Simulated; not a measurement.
# The substitutional impurity Ru_Al in AlH3 (R-3c) at charge +2, part 2 of 2

How does the lattice of AlH3 (R-3c) respond to Ru_Al at charge +2, and which states lie at the filling edge? The model is a cell of 64 host atoms with 1 Al taken out and 1 Ru put in.

Plane-wave PAW DFT, PBEsol; relaxation and single points of a defect supercell at fixed charge in a uniform background.

So far: Starting point; Geometry, PBEsol.

## Step 2: Geometry, PBEsol (continued)

Level of this step: plane-wave PAW DFT, PBEsol; relaxation of all atoms of a defect supercell at fixed charge in a uniform background.

Step by step (22 of 25):

| step | energy less that of the first step (eV) | largest force component (eV/Å) |
| --- | --- | --- |
| 1 | 0.0000 | 1.6511 |
| 2 | -1.4286 | 0.8923 |
| 3 | -1.8739 | 0.4236 |
| 4 | -2.0678 | 1.3558 |
| 6 | -2.2856 | 0.4423 |
| 7 | -2.3393 | 0.1443 |
| 8 | -2.3769 | 0.1144 |
| 9 | -2.3897 | 0.0666 |
| 10 | -2.3884 | 0.1976 |
| 11 | -2.3995 | 0.0401 |
| 12 | -2.4039 | 0.0666 |
| 14 | -2.4119 | 0.1757 |
| 15 | -2.4247 | 0.2840 |
| 16 | -2.4319 | 0.2836 |
| 17 | -2.4434 | 0.1787 |
| 18 | -2.4476 | 0.0452 |
| 19 | -2.4500 | 0.0169 |
| 20 | -2.4504 | 0.0148 |
| 22 | -2.4508 | 0.0129 |
| 23 | -2.4510 | 0.0049 |
| 24 | -2.4511 | 0.0045 |
| 25 | -2.4511 | 0.0045 |

Relaxation step 10 was tried and not accepted.

The atoms that moved most (Å, from the sites as typed, ahead of the random displacement, the mean shift of all atoms taken out):

```csv
atom,dx,dy,dz,length
H43,-0.650,-0.926,-0.677,1.319
H13,-0.367,0.802,-0.318,0.937
H38,-0.011,-0.381,0.763,0.853
Ru58,-0.557,-0.108,0.042,0.569
H23,-0.277,-0.282,-0.237,0.461
Al41,0.134,-0.183,0.174,0.286
Al33,0.237,0.032,-0.136,0.275
H28,0.112,-0.208,0.130,0.270
```

The largest force component ends at 0.0045 eV/Å, within the tolerance of 0.01 eV/Å. The energy fell by 2.45 eV, counted from the randomly displaced start.

Neighbours of Ru58 at the end:

| atom | distance (Å) |
| --- | --- |
| H43 | 1.607 |
| H38 | 1.619 |
| H13 | 1.626 |
| H28 | 1.686 |
| H56 | 1.694 |
| H23 | 1.702 |
| H27 | 2.305 |
| H14 | 2.671 |

## Step 3: Single point

Defect states can disperse in a cell of this size, so the energy is taken again at a 2×2×2 shifted mesh, on the relaxed structure. This run also reports how far each state near the gap is spread, and the spin density at the nuclei.

The sampling is now a 2×2×2 shifted mesh.

qp2_M3.point/input.yaml

```yaml
crystal:
  checkpoint: "../qp2_M3.relax.run"
  host: checkpoint
total_charge: 2
basis:
  ecutwfc: 420
  xc_grid: 2
hamiltonian:
  xc: pbesol
kpoints:
  mp_grid: { grid: [2, 2, 2], shift: [0.5, 0.5, 0.5] }
magnetization:
  spin_polarized: true
  initial_magnetization: 3
  spin_locking: { lock_magnetization: hard }
scf:
  occupations: { method: fermi_dirac, width: 0.01 }
  max_iter: 100
output:
  forces: true
  eigenvalues: true
  charged_corrections:
    epsilon: [4.97, 4.97, 5.17]
    static_epsilon: [11.61, 11.61, 14.44]
    defect_position: [0.5, 0.5, 0.5]
  eigenstates: { localisation: true }
  populations: true
  efg: {}
checkpoint:
  read: "../qp2_M3.relax.run"
  write: "../qp2_M3.point.run"
  compress: false
  write_wavefunctions: false
  write_every: 100000
```

Run with:

```console
$ dft run input.yaml --threads 2 --pin off --max-ram 3768MiB --backend cpu --events-out ev --progress --plain --runs-dir out
```

Numbers of over 12 decimals in the logs are rounded to 6 here.

The program printed:

```text
[...]
crystal.checkpoint: the structure is that of <dir>, a `relax` run, at its step 25: its result, under pbesol at a charge of 2 e; 64 atoms read, 1 with a starting moment; crystal.structure_sha256 for this input is
Ru: output.efg is read without spin–orbit coupling, which moves field gradients at and beside such atoms by some per cent and up to a factor of two; PAW files take it under magnetization.noncollinear and magnetization.spin_orbit
[...]
Crystal: 64 atoms, lattice volume = 513.518 Å³
Basis set: ecut = 420 eV, 10017 PW (Γ), exchange–correlation on 128×128×128 points (8 copies of the dense FFT grid, shifted against one another)
Bands: 119, of which v1, the nominal top of the filled ones, is band 54 counted from 1 (53 counted from 0)
Symmetry: 1 space group operations
[...]
k-points: 4 of 8 (time reversal used)
[...]
Stability of the state it starts from, as read at its close in the collinear treatment: not read negative (Ritz values of 1 − χ₀K, real part plus size of imaginary part, from 1.0 to 1.1, by its mixing steps under no symmetry); [...]
Starting moments: Σ|m| = 3 μB on 1 of 64 sites; this step starts from the density that it was given
[...]
iter 1 solved again at ethr=1.07e-4 eV; its pass at ethr=3.10e-3 eV (dr2=1.14e-1 eV) is discarded
[...]
SCF iter   7: F=-14439.241065 eV  HF=-14439.241065 eV  |F-HF|=3.30e-8  |Δ(HF+E_count)|=   6.35e-7  Δρ=1.59e-6 (↑1.30e-6 ↓1.59e-6)  dr2=5.88e-8  dr2_m=1.37e-9  M=3.000 μB ∫|m|=3.021 μB  ethr=9.35e-11  ⟨swp⟩=10.4  Hψ=5186  notcnv=0
SCF 1 converged in 7 iterations: F = -14439.241065 eV  dr2 = 5.88e-8
[...]
SCF converged after 7 iterations
[...]
Magnetization: 3.0000 μB (55.0000 up, 52.0000 down)
Absolute magnetization: 3.0216 μB (∫|ρ↑−ρ↓|, with the PAW one-centre terms)
[...]
Per-site moments (μB) at R_I (Å): [(0.00241899, 0.716378), (0.00265636, 0.702489), (0.00483314, 0.714940), [... 61 left out ...]
Free energy (F): -14439.241065 eV
[...]
Internal energy: -14439.241065 eV  (E = F + TS)
E sigma→0 (E₀):  -14439.241065 eV
Fermi energy:    3.238944 (↑ 4.200382, ↓ 2.533617) eV
[...]
--- Forces (eV/Å), atoms counted from 1 ---
  atom   1  Al    -0.04027067    -0.00813129    -0.13531067
  atom   2  Al     0.00068118     0.04167927     0.00074501
  [... 10 atoms left out ...]
  atom  13  H     -0.01849177     0.05641101     0.01188936
  atom  14  H      0.01456642    -0.02710859     0.04440389
  [... 6 atoms left out ...]
  atom  21  H     -0.04304238    -0.03093356     0.04175784
  [... 1 atom left out ...]
  atom  23  H      0.15939605    -0.04402438     0.13712554
  [... 3 atoms left out ...]
  atom  27  H      0.01245308    -0.05718106    -0.00415234
  atom  28  H      0.07953397     0.06055514    -0.07761730
  [... 9 atoms left out ...]
  atom  38  H     -0.00443759    -0.01966597     0.03612052
  [... 4 atoms left out ...]
  atom  43  H      0.02535101     0.02512879    -0.02453325
  [... 12 atoms left out ...]
  atom  56  H     -0.01768333    -0.08937780    -0.12315757
  [... 1 atom left out ...]
  atom  58  Ru    -0.02093148     0.03093232    -0.01255350
  [... 6 atoms left out ...]
  max |Σ_I F_I| component: 1.15e-4 eV/Å
--- PAW observables at the nuclei: V_zz in 10²¹ V/m², potentials from the cell's mean, atoms counted from 1 ---
  [... 24 lines on atoms farther from the defect left out ...]
  atom  13  H  V_zz =    +1.114093   η = 0.2045   by run symmetry: allowed
            electrostatic potential = -36.900988 V   contact ρ = 2.519396 e/Å³   contact ρ_s (e/Å³): all electrons +0.025096, valence +0.025169
  atom  14  H  V_zz =    +1.010073   η = 0.2669   by run symmetry: allowed
[...]
atom  21  H  V_zz =    +1.081490   η = 0.2638   by run symmetry: allowed
[...]
atom  23  H  V_zz =    +0.930700   η = 0.4956   by run symmetry: allowed
[...]
atom  27  H  V_zz =    +0.753800   η = 0.3614   by run symmetry: allowed
[...]
atom  28  H  V_zz =    +0.861950   η = 0.5171   by run symmetry: allowed
[...]
atom  38  H  V_zz =    +1.202346   η = 0.0558   by run symmetry: allowed
[...]
atom  43  H  V_zz =    +1.211733   η = 0.1381   by run symmetry: allowed
[...]
atom  56  H  V_zz =    +1.385879   η = 0.0811   by run symmetry: allowed
[...]
atom  58  Ru V_zz =    -5.498359   η = 0.8862   by run symmetry: allowed
[...]
F Makov-Payne    = n/a  (the rows are of the electrons' constant alone; dft place-levels tells what screens the charge)
[...]
--- Band table (eV; the first three rows and the last of 8) ---
[...]
[... further k-points left out ...]
--- Löwdin populations: 64 sites ---
  site symbol       q [e]    m [muB]
     0     Al      2.3054     0.0143
     1     Al      2.3287     0.0278
  [... 10 atoms left out ...]
    12      H      0.9913     0.0509
    13      H      1.1584     0.0397
  [... 6 atoms left out ...]
    20      H      1.1656     0.0308
  [... 1 atom left out ...]
    22      H      1.0833     0.1372
  [... 3 atoms left out ...]
    26      H      1.1421     0.0555
    27      H      1.0505     0.1107
  [... 9 atoms left out ...]
    37      H      1.0022     0.0640
  [... 4 atoms left out ...]
    42      H      0.9743     0.0522
  [... 12 atoms left out ...]
    55      H      1.1204     0.1209
  [... 1 atom left out ...]
    57     Ru     15.5130     1.4245
  [... 6 atoms left out ...]
  spilling = 0.008079 (of n_electrons = 107.000000)
```

It took 67 s on 2 threads of Arm Neoverse V2, shared host; peak memory 1.3 GiB; 2.2 min of CPU time.

The column dr2 measures how far the density is from self-consistency, as an energy; F and HF (Harris–Foulkes) agree once it is small.

Under PBEsol at a 2×2×2 shifted mesh the largest force component on this structure is 0.19 eV/Å, so it isn't at rest in these settings.

From eigenstates.tsv, first k-point; energies on the run's zero. The participation number counts the atoms that a state is spread over, of 64; bands count from 0.

```
spin  band  energy (eV)  occupation  participation  largest share on  share
down    46        1.300        1.00           38.3               H32   0.06
down    47        1.405        1.00           33.1               H64   0.06
down    48        1.448        1.00           33.5               H62   0.07
down    49        1.720        1.00           25.0               H64   0.08
down    50        1.737        1.00           22.5               H63   0.07
down    51        1.778        1.00           31.4               H48   0.07
down    52        3.159        0.00            6.9              Ru58   0.35
down    53        3.584        0.00            6.6              Ru58   0.36
down    54        4.066        0.00            6.9              Ru58   0.34
down    55        5.148        0.00           45.5               Al9   0.04
down    56        5.516        0.00           42.8              Ru58   0.07
  up    49        1.661        1.00           24.5                H5   0.08
  up    50        1.687        1.00           25.3               H54   0.07
  up    51        1.712        1.00           28.6                H6   0.08
  up    52        2.422        1.00           10.1              Ru58   0.28
  up    53        2.812        1.00            7.9              Ru58   0.31
  up    54        3.319        1.00            8.0              Ru58   0.30
  up    55        5.080        0.00           45.4               Al9   0.05
  up    56        5.349        0.00           29.6              Ru58   0.11
  up    57        5.425        0.00           40.9              Ru58   0.08
  up    58        5.729        0.00           51.4              Ru58   0.06
  up    59        5.799        0.00           50.3              Ru58   0.06
```

Under PBEsol at the first k-point of a 2×2×2 shifted mesh, the highest filled state is spin up, spread over 8 of 64 atoms, and the lowest empty one, 0.16 eV below it, is spin down, spread over 7 of 64 atoms.

Löwdin populations of the atoms near the centre, and their excess over far atoms of the same element, which can also hold differences between inequivalent host sites (the log counts sites from 0):

```csv
atom,distance from the centre (Å),electrons,excess
Ru58,0.57,15.513,-
H38,1.12,1.002,-0.181
H43,1.28,0.974,-0.209
H13,1.40,0.991,-0.192
H56,1.78,1.120,-0.063
H28,1.91,1.050,-0.133
H23,2.10,1.083,-0.100
H27,2.85,1.142,-0.041
```

The largest moments in the atoms' spheres: Ru58 0.69, H23 0.07, H56 0.06, H27 0.06, H28 0.06, H14 0.04 μB.

Isotropic hyperfine couplings from the contact spin densities (Fermi contact term with core polarisation, no dipolar part), the largest:

```
atom  isotope  distance from the centre (Å)  contact spin density (e/Å³)  A (MHz)
 H23       1H                          2.10                        0.215     47.4
Al10     27Al                          4.34                        0.709     40.8
 H27       1H                          2.85                        0.175     38.6
 H56       1H                          1.78                        0.173     38.2
 H28       1H                          1.91                        0.147     32.5
 H14       1H                          2.97                        0.144     31.8
 H21       1H                          3.04                        0.105     23.2
Ru58    101Ru                          0.57                        -1.81     20.6
Al18     27Al                          4.33                        0.346     19.9
Al34     27Al                          4.32                        0.266     15.3
```

## Step 4: What came out

```yaml
charge: +2
total_moment: 3.00 μB, locked in the input
energy_over_the_lowest_state_of_this_charge_uncorrected: 1.91 eV
energy_gained_in_the_first_finished_relaxation_of_this_state_as_set_up: 2.45 eV, from the randomly displaced start
largest_displacement_from_the_ideal_sites: 1.32 Å
neighbours_of_ru58: H 1.61, H 1.62, H 1.63, H 1.69, H 1.69, H 1.70 Å
move_of_ru58_off_its_site: 0.57 Å
highest_filled_state_at_the_first_k_point: spin up, spread over 8 of 64 atoms
lowest_empty_state_at_the_first_k_point: 0.16 eV below it, spin down, spread over 7 of 64 atoms
```

**Reading.** At charge +2 the cell relaxes by 2.45 eV from its start (a figure that depends in part on that start) in its first finished relaxation; after the last one (PBEsol) atoms stand up to 1.32 Å from the ideal sites; at the first k-point the highest filled state is spread over 8 of 64 atoms and the lowest empty one lies 0.16 eV below it. Another run of this charge, with another spin or start, lies 1.91 eV lower under PBEsol at a 2×2×2 shifted mesh, so this is not the ground state. The energy fell by 2.451 eV from the randomly displaced start; against the sites as typed, H43 ends farthest off, by 1.32 Å, once the mean shift is taken out. Limits: the images are only 8.7 Å apart; PBEsol makes the gap too small and tends to spread out bound carriers; spin–orbit coupling, which can matter with heavy atoms, is left out; force components of up to 0.19 eV/Å remain in a run at the final settings.

[Logs are printed without paths, hosts, clocks, repeated set-up lines and the standing remarks that a program may print on its own settings, such as how far it seeks lower states.]

[Hosts, paths, dates, database ids (printed as entryN), source tags and the programs' standing remarks are cut or masked in the printed files.]

[A defect's name tells the site on which it was built; relaxed atoms can leave that site.]

[For some hosts the program warned that the k-mesh of the response run may be too coarse for force constants and the static dielectric constant; such warnings are not shown here.]
